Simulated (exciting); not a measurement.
## O K-edge absorption of KSrCO3F, all-electron BSE

Aim: the O K absorption edge of KSrCO3F with the electron–hole interaction treated explicitly, and what each term of the kernel does.

Method: X-ray absorption, core-level Bethe-Salpeter equation, exchange and statically screened direct term, Tamm-Dancoff, all-electron LAPW+lo LDA, in exciting sodium.

Most raw output is cut from this account.

## 1. The starting structure

The structure is hexagonal, space group P-6m2 (No. 187). Conventional cell: a = 5.260 Å, b = 5.260 Å, c = 4.696 Å, α = 90.00°, β = 90.00°, γ = 120.00°. Nearest to Sr lie 2 F at 2.35 Å and 6 O at 2.64 Å. K has 6 O at 2.93 Å and 3 F at 3.04 Å nearest. F has 2 Sr at 2.35 Å and 3 K at 3.04 Å nearest. Nearest to O lie 1 C at 1.29 Å and 2 Sr at 2.64 Å and 2 K at 2.93 Å. C has 3 O at 1.29 Å nearest. Farther neighbours and most contacts between anions are not listed.

Structure file:

```cif
data_structure
_symmetry_space_group_name_H-M 'P 1'
_symmetry_Int_Tables_number 1
_cell_length_a 5.2598
_cell_length_b 5.2598
_cell_length_c 4.6956
_cell_angle_alpha 90.000
_cell_angle_beta 90.000
_cell_angle_gamma 120.000
_cell_volume 112.50
loop_
_atom_site_label
_atom_site_type_symbol
_atom_site_fract_x
_atom_site_fract_y
_atom_site_fract_z
_atom_site_occupancy
Sr1 Sr 0.66667 0.33333 0.50000 1
K2 K 0.00000 0.00000 0.00000 1
F3 F 0.66667 0.33333 0.00000 1
O4 O 0.19162 0.80838 0.50000 1
O5 O 0.19162 0.38323 0.50000 1
O6 O 0.61677 0.80838 0.50000 1
C7 C 0.33333 0.66667 0.50000 1
```

Differences between curves are given as r.m.s. difference over r.m.s. height.

## 2. The self-consistent potential

The species files are the program's own, with muffin-tin radii set in the input.

input.xml

```
<input>
  <title>KSrCO3F</title>
  <structure speciespath="." autormt="false" epslat="1.0e-5">
    <crystal>
      <basevect>9.9395814685 0.0000000000 0.0000000000</basevect>
      <basevect>-4.9697907342 8.6079300546 0.0000000000</basevect>
      <basevect>0.0000000000 0.0000000000 8.8733979892</basevect>
    </crystal>
    <species speciesfile="Sr.xml" rmt="1.795">
      <atom coord="0.6666666667 0.3333333333 0.5000000000"/>
    </species>
    <species speciesfile="K.xml" rmt="1.795">
      <atom coord="0.0000000000 0.0000000000 0.0000000000"/>
    </species>
    <species speciesfile="F.xml" rmt="1.716">
      <atom coord="0.6666666667 0.3333333333 0.0000000000"/>
    </species>
    <species speciesfile="O.xml" rmt="1.183">
      <atom coord="0.1916166666 0.8083833334 0.5000000000"/>
      <atom coord="0.1916166666 0.3832333333 0.5000000000"/>
      <atom coord="0.6167666667 0.8083833334 0.5000000000"/>
    </species>
    <species speciesfile="C.xml" rmt="1.183">
      <atom coord="0.3333333333 0.6666666667 0.5000000000"/>
    </species>
  </structure>
  <groundstate do="fromscratch" xctype="LDA_PW" ngridk="3 3 3" rgkmax="6.5" gmaxvr="15" nempty="8" swidth="0.001" maxscl="100" epsengy="1e-5"/>
</input>
```

Launch:

```sh
> OMP_NUM_THREADS=1 mpirun -n 4 exciting
```

Elapsed: 3.5 min, on 4 MPI ranks of Intel Xeon 6975P-C (Granite Rapids), shared host.

The mesh shows a gap of 3.86 eV. Core levels (Dirac, from the valence top):

| atom | level | energy (eV) |
| --- | --- | --- |
| O | 1s1/2 | -500.6 |

## 3. A richer basis for the empty states

Each species file gets more local orbitals, built from u and its energy derivative at 0.15 Ha and u at 0.9 Ha.

input.xml is that of step 2.

SPECIES.xml, added lines

```
<lo l="L">  <!-- L = 0, 1, 2 -->
  <wf matchingOrder="0" trialEnergy="0.1500" searchE="false"/>
  <wf matchingOrder="1" trialEnergy="0.1500" searchE="false"/>
  <wf matchingOrder="0" trialEnergy="0.9000" searchE="false"/>
</lo>
```

Launch:

```sh
> OMP_NUM_THREADS=1 mpirun -n 4 exciting
```

The job ended after 3.7 min (4 MPI ranks).

Against the first ground state the total energy moves by -5 meV an atom and the gap by 0.00 eV.

## 4. Screening, kernels and BSE for O atom 4

The absorber has 1 C at 1.29 Å (terminal, site symmetry mm2).

input.xml: that of step 3 with these lines changed.

```diff
@@ -26,3 +26,20 @@
   </structure>
-  <groundstate do="fromscratch" xctype="LDA_PW" ngridk="3 3 3" rgkmax="6.5" gmaxvr="15" nempty="8" swidth="0.001" maxscl="100" epsengy="1e-5"/>
+  <groundstate do="skip" xctype="LDA_PW" ngridk="3 3 3" rgkmax="6.5" gmaxvr="15" nempty="8" swidth="0.001" maxscl="100" epsengy="1e-5"/>
+  <xs xstype="BSE" ngridk="3 3 3" ngridq="3 3 3" vkloff="0.097 0.273 0.493" rgkmax="6.5" nempty="52" gqmax="3" lmaxapwwf="5" lmaxemat="2" broad="0.01654" tevout="true">
+    <energywindow intv="18.093 19.710" points="439"/>
+    <screening screentype="full" nempty="80"/>
+    <BSE xas="true" xasspecies="4" xasatom="1" xasedge="K" bsetype="singlet" nstlxas="1 48"/>
+    <qpointset>
+      <qpoint>0 0 0</qpoint>
+    </qpointset>
+    <plan>
+      <doonly task="xsgeneigvec"/>
+      <doonly task="writepmatxs"/>
+      <doonly task="scrgeneigvec"/>
+      <doonly task="scrwritepmat"/>
+      <doonly task="screen"/>
+      <doonly task="scrcoulint"/>
+      <doonly task="exccoulint"/>
+    </plan>
+  </xs>
 </input>
```

input.xml for the last start (plan only)

```
  <plan>
    <doonly task="bse"/>
  </plan>
```

Launch:

```sh
> OMP_NUM_THREADS=1 mpirun -n 4 exciting
> OMP_NUM_THREADS=4 exciting
```

Elapsed: 19 min, on 4 MPI ranks.

Wall time by task: xsgeneigvec 45 s, writepmatxs 7.1 s, scrgeneigvec 49 s, scrwritepmat 8.8 s, screen 2.6 min, scrcoulint 5.5 min, exccoulint 8.4 min, bse 7.6 s.

The O K spectrum of O atom 4 (energy from the Kohn–Sham onset, core level to the lowest empty state found on the meshes used, 504.35 eV; the ground-state mesh sets it, and the shifted mesh has its lowest transition 0.44 eV above it; Im ε scaled to the maximum of the singlet run; cut below the end of the band set):

| E (eV) | isotropic | ε ⊥ c | ε ∥ c |
| --- | --- | --- | --- |
| -6.5 | 0.02 | 0.01 | 0.05 |
| -6.0 | 0.03 | 0.01 | 0.06 |
| -5.5 | 0.04 | 0.02 | 0.09 |
| -5.0 | 0.05 | 0.02 | 0.12 |
| -4.5 | 0.08 | 0.02 | 0.20 |
| -4.0 | 0.14 | 0.02 | 0.37 |
| -3.5 | 0.31 | 0.03 | 0.88 |
| -3.0 | 0.83 | 0.03 | 2.42 |
| -2.5 | 0.62 | 0.04 | 1.76 |
| -2.0 | 0.27 | 0.07 | 0.66 |
| -1.5 | 0.21 | 0.12 | 0.37 |
| -1.0 | 0.21 | 0.13 | 0.37 |
| -0.5 | 0.29 | 0.18 | 0.51 |
| 0.0 | 0.37 | 0.25 | 0.62 |
| 0.5 | 0.44 | 0.32 | 0.68 |
| 1.0 | 0.56 | 0.54 | 0.60 |
| 1.5 | 0.78 | 0.97 | 0.39 |
| 2.0 | 0.82 | 1.09 | 0.26 |
| 2.5 | 0.78 | 1.05 | 0.25 |
| 3.0 | 0.67 | 0.87 | 0.27 |
| 3.5 | 0.84 | 1.09 | 0.35 |
| 4.0 | 1.00 | 1.32 | 0.34 |
| 4.5 | 0.83 | 1.08 | 0.31 |
| 5.0 | 0.59 | 0.76 | 0.24 |
| 5.5 | 0.39 | 0.49 | 0.19 |
| 6.0 | 0.38 | 0.49 | 0.17 |
| 6.5 | 0.41 | 0.52 | 0.18 |
| 7.0 | 0.46 | 0.61 | 0.17 |
| 7.5 | 0.62 | 0.86 | 0.14 |
| 8.0 | 0.54 | 0.76 | 0.11 |
| 8.5 | 0.40 | 0.56 | 0.10 |
| 9.0 | 0.32 | 0.42 | 0.11 |
| 9.5 | 0.24 | 0.29 | 0.15 |
| 10.0 | 0.21 | 0.22 | 0.19 |
| 10.5 | 0.19 | 0.20 | 0.17 |
| 11.0 | 0.20 | 0.20 | 0.20 |
| 11.5 | 0.18 | 0.18 | 0.19 |
| 12.0 | 0.20 | 0.20 | 0.18 |
| 12.5 | 0.18 | 0.20 | 0.14 |
| 13.0 | 0.20 | 0.22 | 0.16 |
| 13.5 | 0.26 | 0.28 | 0.21 |
| 14.0 | 0.27 | 0.30 | 0.21 |
| 14.5 | 0.24 | 0.24 | 0.25 |
| 15.0 | 0.25 | 0.21 | 0.34 |
| 15.5 | 0.26 | 0.22 | 0.33 |
| 16.0 | 0.23 | 0.20 | 0.27 |
| 16.5 | 0.19 | 0.17 | 0.25 |
| 17.0 | 0.17 | 0.14 | 0.23 |
| 17.5 | 0.21 | 0.16 | 0.31 |
| 18.0 | 0.22 | 0.18 | 0.29 |
| 18.5 | 0.19 | 0.18 | 0.21 |
| 19.0 | 0.15 | 0.15 | 0.17 |
| 19.5 | 0.15 | 0.13 | 0.19 |
| 20.0 | 0.14 | 0.12 | 0.19 |
| 20.5 | 0.12 | 0.10 | 0.16 |
| 21.0 | 0.10 | 0.09 | 0.12 |

Maxima (height): -2.8 eV (0.92), 1.8 eV (0.82), 3.9 eV (1.00), 7.5 eV (0.63), 13.8 eV (0.28), 15.3 eV (0.27) and 17.9 eV (0.22); 1 lower ones aren't listed.

The Hamiltonian has 2592 rows. The lowest groups of eigenvalues and the brightest ones, on the scale above (the program counts from the shifted mesh's onset, 0.44 eV higher). Core spinors bring spin-forbidden partners, so dark means forbidden by spin or by symmetry, and the shifted mesh splits states that symmetry would keep together:

| energy (eV) | states within 10 meV | relative strength |
| --- | --- | --- |
| -2.909 | 1 | dark |
| -2.841 | 1 | 1.00 |
| -1.389 | 2 | 0.047 |
| -0.623 | 2 | 0.071 |
| -0.440 | 2 | 0.023 |
| -0.192 | 2 | 0.049 |
| 1.448 | 3 | 0.29 |
| 1.768 | 2 | 0.12 |
| 1.799 | 1 | 0.13 |
| 2.375 | 4 | 0.12 |
| 3.835 | 4 | 0.11 |
| 4.214 | 4 | 0.10 |

## 5. Independent particles

input.xml: that of step 4 with these lines changed.

```diff
@@ -30,3 +30,3 @@
     <screening screentype="full" nempty="80"/>
-    <BSE xas="true" xasspecies="4" xasatom="1" xasedge="K" bsetype="singlet" nstlxas="1 48"/>
+    <BSE xas="true" xasspecies="4" xasatom="1" xasedge="K" bsetype="IP" nstlxas="1 48"/>
     <qpointset>
@@ -35,9 +35,3 @@
     <plan>
-      <doonly task="xsgeneigvec"/>
-      <doonly task="writepmatxs"/>
-      <doonly task="scrgeneigvec"/>
-      <doonly task="scrwritepmat"/>
-      <doonly task="screen"/>
-      <doonly task="scrcoulint"/>
-      <doonly task="exccoulint"/>
+      <doonly task="bse"/>
     </plan>
```

Launch:

```sh
> OMP_NUM_THREADS=4 exciting
```

It took 3 s on 4 threads.

Maxima (height): 1.8 eV (0.53), 6.9 eV (0.46), 8.6 eV (0.52), 12.3 eV (0.96) and 17.4 eV (0.52); 5 lower ones aren't listed. The spectrum differs from the singlet run by 74 % r.m.s. The highest maximum lies at 12.3 eV (0.96), against 3.9 eV (1.00).

## 6. Exchange alone

input.xml: that of step 5 with these lines changed.

```diff
@@ -30,3 +30,3 @@
     <screening screentype="full" nempty="80"/>
-    <BSE xas="true" xasspecies="4" xasatom="1" xasedge="K" bsetype="IP" nstlxas="1 48"/>
+    <BSE xas="true" xasspecies="4" xasatom="1" xasedge="K" bsetype="RPA" nstlxas="1 48"/>
     <qpointset>
```

Launch:

```sh
> OMP_NUM_THREADS=4 exciting
```

The job ended after 9 s (4 threads).

Maxima (height): 1.8 eV (0.50), 6.9 eV (0.45), 8.6 eV (0.49), 12.3 eV (0.96) and 17.4 eV (0.54); 5 lower ones aren't listed. The spectrum differs from the independent-particle run by 4 % r.m.s.

## 7. Direct term alone

input.xml: that of step 6 with these lines changed.

```diff
@@ -30,3 +30,3 @@
     <screening screentype="full" nempty="80"/>
-    <BSE xas="true" xasspecies="4" xasatom="1" xasedge="K" bsetype="RPA" nstlxas="1 48"/>
+    <BSE xas="true" xasspecies="4" xasatom="1" xasedge="K" bsetype="triplet" nstlxas="1 48"/>
     <qpointset>
```

Launch:

```sh
> OMP_NUM_THREADS=4 exciting
```

Elapsed: 10 s, on 4 threads.

Maxima (height): -2.9 eV (0.96), 1.8 eV (0.87), 3.8 eV (1.00), 7.5 eV (0.61) and 13.8 eV (0.27); 2 lower ones aren't listed. The spectrum differs from the singlet run by 6 % r.m.s.

## 8. Broadening

Changed against the first singlet run: half width (eV) from 0.45 to 0.11.

input.xml: that of step 7 with these lines changed.

```diff
@@ -27,6 +27,6 @@
   <groundstate do="skip" xctype="LDA_PW" ngridk="3 3 3" rgkmax="6.5" gmaxvr="15" nempty="8" swidth="0.001" maxscl="100" epsengy="1e-5"/>
-  <xs xstype="BSE" ngridk="3 3 3" ngridq="3 3 3" vkloff="0.097 0.273 0.493" rgkmax="6.5" nempty="52" gqmax="3" lmaxapwwf="5" lmaxemat="2" broad="0.01654" tevout="true">
-    <energywindow intv="18.093 19.710" points="439"/>
+  <xs xstype="BSE" ngridk="3 3 3" ngridq="3 3 3" vkloff="0.097 0.273 0.493" rgkmax="6.5" nempty="52" gqmax="3" lmaxapwwf="5" lmaxemat="2" broad="0.00404" tevout="true">
+    <energywindow intv="18.093 19.710" points="1199"/>
     <screening screentype="full" nempty="80"/>
-    <BSE xas="true" xasspecies="4" xasatom="1" xasedge="K" bsetype="triplet" nstlxas="1 48"/>
+    <BSE xas="true" xasspecies="4" xasatom="1" xasedge="K" bsetype="singlet" nstlxas="1 48"/>
     <qpointset>
```

Launch:

```sh
> OMP_NUM_THREADS=4 exciting
```

Elapsed: 9 s, on 4 threads.

The spectrum differs from the singlet run by 53 % r.m.s. The highest maximum lies at -2.8 eV (3.68), against 3.9 eV (1.00). Only the width of each line changes; the area stays. A table step wider than the lines misses their tops.

| E (eV) | first run | this run |
| --- | --- | --- |
| -6.0 | 0.03 | 0.01 |
| -5.0 | 0.05 | 0.01 |
| -4.0 | 0.14 | 0.04 |
| -3.0 | 0.83 | 1.21 |
| -2.0 | 0.27 | 0.08 |
| -1.0 | 0.21 | 0.07 |
| 0.0 | 0.37 | 0.36 |
| 1.0 | 0.56 | 0.47 |
| 2.0 | 0.82 | 0.90 |
| 3.0 | 0.67 | 0.43 |
| 4.0 | 1.00 | 1.42 |
| 5.0 | 0.59 | 0.53 |
| 6.0 | 0.38 | 0.33 |
| 7.0 | 0.46 | 0.31 |
| 8.0 | 0.54 | 0.55 |
| 9.0 | 0.32 | 0.32 |
| 10.0 | 0.21 | 0.19 |
| 11.0 | 0.20 | 0.24 |
| 12.0 | 0.20 | 0.26 |
| 13.0 | 0.20 | 0.14 |
| 14.0 | 0.27 | 0.32 |
| 15.0 | 0.25 | 0.28 |
| 16.0 | 0.23 | 0.21 |
| 17.0 | 0.17 | 0.10 |
| 18.0 | 0.22 | 0.25 |
| 19.0 | 0.15 | 0.13 |
| 20.0 | 0.14 | 0.14 |
| 21.0 | 0.10 | 0.11 |

## 9. Local-field cutoff

Changed against the first singlet run: cutoff of the kernels (bohr⁻¹) from 3 to 2.

input.xml: that of step 8 with these lines changed.

```diff
@@ -27,4 +27,4 @@
   <groundstate do="skip" xctype="LDA_PW" ngridk="3 3 3" rgkmax="6.5" gmaxvr="15" nempty="8" swidth="0.001" maxscl="100" epsengy="1e-5"/>
-  <xs xstype="BSE" ngridk="3 3 3" ngridq="3 3 3" vkloff="0.097 0.273 0.493" rgkmax="6.5" nempty="52" gqmax="3" lmaxapwwf="5" lmaxemat="2" broad="0.00404" tevout="true">
-    <energywindow intv="18.093 19.710" points="1199"/>
+  <xs xstype="BSE" ngridk="3 3 3" ngridq="3 3 3" vkloff="0.097 0.273 0.493" rgkmax="6.5" nempty="52" gqmax="2" lmaxapwwf="5" lmaxemat="2" broad="0.01654" tevout="true">
+    <energywindow intv="18.093 19.710" points="439"/>
     <screening screentype="full" nempty="80"/>
@@ -35,3 +35,6 @@
     <plan>
-      <doonly task="bse"/>
+      <doonly task="xsgeneigvec"/>
+      <doonly task="screen"/>
+      <doonly task="scrcoulint"/>
+      <doonly task="exccoulint"/>
     </plan>
```

input.xml for the last start (plan only)

```
  <plan>
    <doonly task="bse"/>
  </plan>
```

Launch:

```sh
> OMP_NUM_THREADS=1 mpirun -n 4 exciting
> OMP_NUM_THREADS=4 exciting
```

Wall time 13 min (4 MPI ranks).

Wall time by task: xsgeneigvec 46 s, screen 3.1 min, scrcoulint 6.6 min, exccoulint 2.3 min, bse 8.7 s.

These settings are cheaper. The spectrum differs from the singlet run by 9 % r.m.s. The highest maximum lies at 4.1 eV (1.00), against 3.9 eV (1.00). The first bright state moves from -2.84 to -2.76 eV. The kernels miss the short-range part of the Coulomb interaction, its components above their cutoff.

| E (eV) | first run | this run |
| --- | --- | --- |
| -6.0 | 0.03 | 0.03 |
| -5.0 | 0.05 | 0.05 |
| -4.0 | 0.14 | 0.12 |
| -3.0 | 0.83 | 0.69 |
| -2.0 | 0.27 | 0.28 |
| -1.0 | 0.21 | 0.19 |
| 0.0 | 0.37 | 0.34 |
| 1.0 | 0.56 | 0.49 |
| 2.0 | 0.82 | 0.74 |
| 3.0 | 0.67 | 0.66 |
| 4.0 | 1.00 | 0.99 |
| 5.0 | 0.59 | 0.68 |
| 6.0 | 0.38 | 0.41 |
| 7.0 | 0.46 | 0.48 |
| 8.0 | 0.54 | 0.55 |
| 9.0 | 0.32 | 0.35 |
| 10.0 | 0.21 | 0.23 |
| 11.0 | 0.20 | 0.21 |
| 12.0 | 0.20 | 0.21 |
| 13.0 | 0.20 | 0.21 |
| 14.0 | 0.27 | 0.29 |
| 15.0 | 0.25 | 0.27 |
| 16.0 | 0.23 | 0.25 |
| 17.0 | 0.17 | 0.18 |
| 18.0 | 0.22 | 0.24 |
| 19.0 | 0.15 | 0.17 |
| 20.0 | 0.14 | 0.15 |
| 21.0 | 0.10 | 0.11 |

## 10. The levels of theory side by side

| level | curve passes 0.15 (eV) | highest maximum (eV) | its height |
| --- | --- | --- | --- |
| IP | 1.0 | 12.3 | 0.96 |
| RPA | 1.0 | 12.3 | 0.96 |
| direct only | -4.0 | 3.8 | 1.00 |
| singlet | -3.9 | 3.9 | 1.00 |

| E (eV) | IP | RPA | direct only | singlet |
| --- | --- | --- | --- | --- |
| -6.0 | 0.01 | 0.01 | 0.03 | 0.03 |
| -5.0 | 0.01 | 0.01 | 0.06 | 0.05 |
| -4.0 | 0.01 | 0.01 | 0.16 | 0.14 |
| -3.0 | 0.01 | 0.01 | 0.92 | 0.83 |
| -2.0 | 0.02 | 0.02 | 0.25 | 0.27 |
| -1.0 | 0.03 | 0.03 | 0.21 | 0.21 |
| 0.0 | 0.05 | 0.05 | 0.38 | 0.37 |
| 1.0 | 0.17 | 0.15 | 0.59 | 0.56 |
| 2.0 | 0.48 | 0.47 | 0.86 | 0.82 |
| 3.0 | 0.36 | 0.35 | 0.70 | 0.67 |
| 4.0 | 0.39 | 0.39 | 0.98 | 1.00 |
| 5.0 | 0.41 | 0.40 | 0.55 | 0.59 |
| 6.0 | 0.39 | 0.39 | 0.37 | 0.38 |
| 7.0 | 0.46 | 0.45 | 0.46 | 0.46 |
| 8.0 | 0.41 | 0.39 | 0.51 | 0.54 |
| 9.0 | 0.48 | 0.47 | 0.30 | 0.32 |
| 10.0 | 0.40 | 0.38 | 0.20 | 0.21 |
| 11.0 | 0.43 | 0.41 | 0.19 | 0.20 |
| 12.0 | 0.86 | 0.82 | 0.19 | 0.20 |
| 13.0 | 0.66 | 0.69 | 0.20 | 0.20 |
| 14.0 | 0.36 | 0.37 | 0.26 | 0.27 |
| 15.0 | 0.36 | 0.37 | 0.25 | 0.25 |
| 16.0 | 0.40 | 0.41 | 0.22 | 0.23 |
| 17.0 | 0.49 | 0.49 | 0.16 | 0.17 |
| 18.0 | 0.38 | 0.40 | 0.21 | 0.22 |
| 19.0 | 0.32 | 0.33 | 0.15 | 0.15 |
| 20.0 | 0.32 | 0.33 | 0.14 | 0.14 |
| 21.0 | 0.33 | 0.34 | 0.10 | 0.10 |

## 11. Outcome

```yaml
absorber_and_edge: O K, atom 4
surroundings: 1 C at 1.29 Å (terminal, site symmetry mm2)
first_bright_state: -2.84 eV from the Kohn–Sham onset, on this mesh
highest_maximum: 3.9 eV
cost_of_the_bse_run: 19 min on 4 MPI ranks of Intel Xeon 6975P-C (Granite Rapids), shared host; the last task ran on as many threads
```

**Reading.** Is a core exciton bound? Yes on this mesh: the first bright state (over 5 % of the brightest) lies at -2.84 eV from the Kohn–Sham onset and at -3.28 eV from the lowest bare transition of its own mesh; weaker or dark states reach down to -2.91 eV. Changing the half width (eV) from 0.45 to 0.11 alters the spectrum by 53 % r.m.s. Exchange alone changes the independent-particle spectrum by 4 % r.m.s. Leaving exchange out of the full kernel changes the spectrum by 6 % r.m.s. With 27 k points the binding energies are rough, and fine structure above the first lines is partly noise of the mesh. Exchange and the short-range direct term aren't converged in the kernel cutoff. The zero comes from the unshifted 3×3×3 ground-state mesh; it is exact only where the band minimum lies on that mesh. The Kohn–Sham onset, 504 eV, is no photon energy: the scale needs a rigid shift. Bands and screening come from semilocal DFT, whose small gap overscreens. Vibrations and energy-dependent lifetimes are left out. The structure is a published determination, not relaxed.

[Logs are printed without paths, hosts, clocks, repeated set-up lines and the standing remarks that a program may print on its own settings, such as how far it seeks lower states.]

[Hosts, paths, dates, database ids (printed as entryN), source tags and the programs' standing remarks are cut or masked in the printed files.]
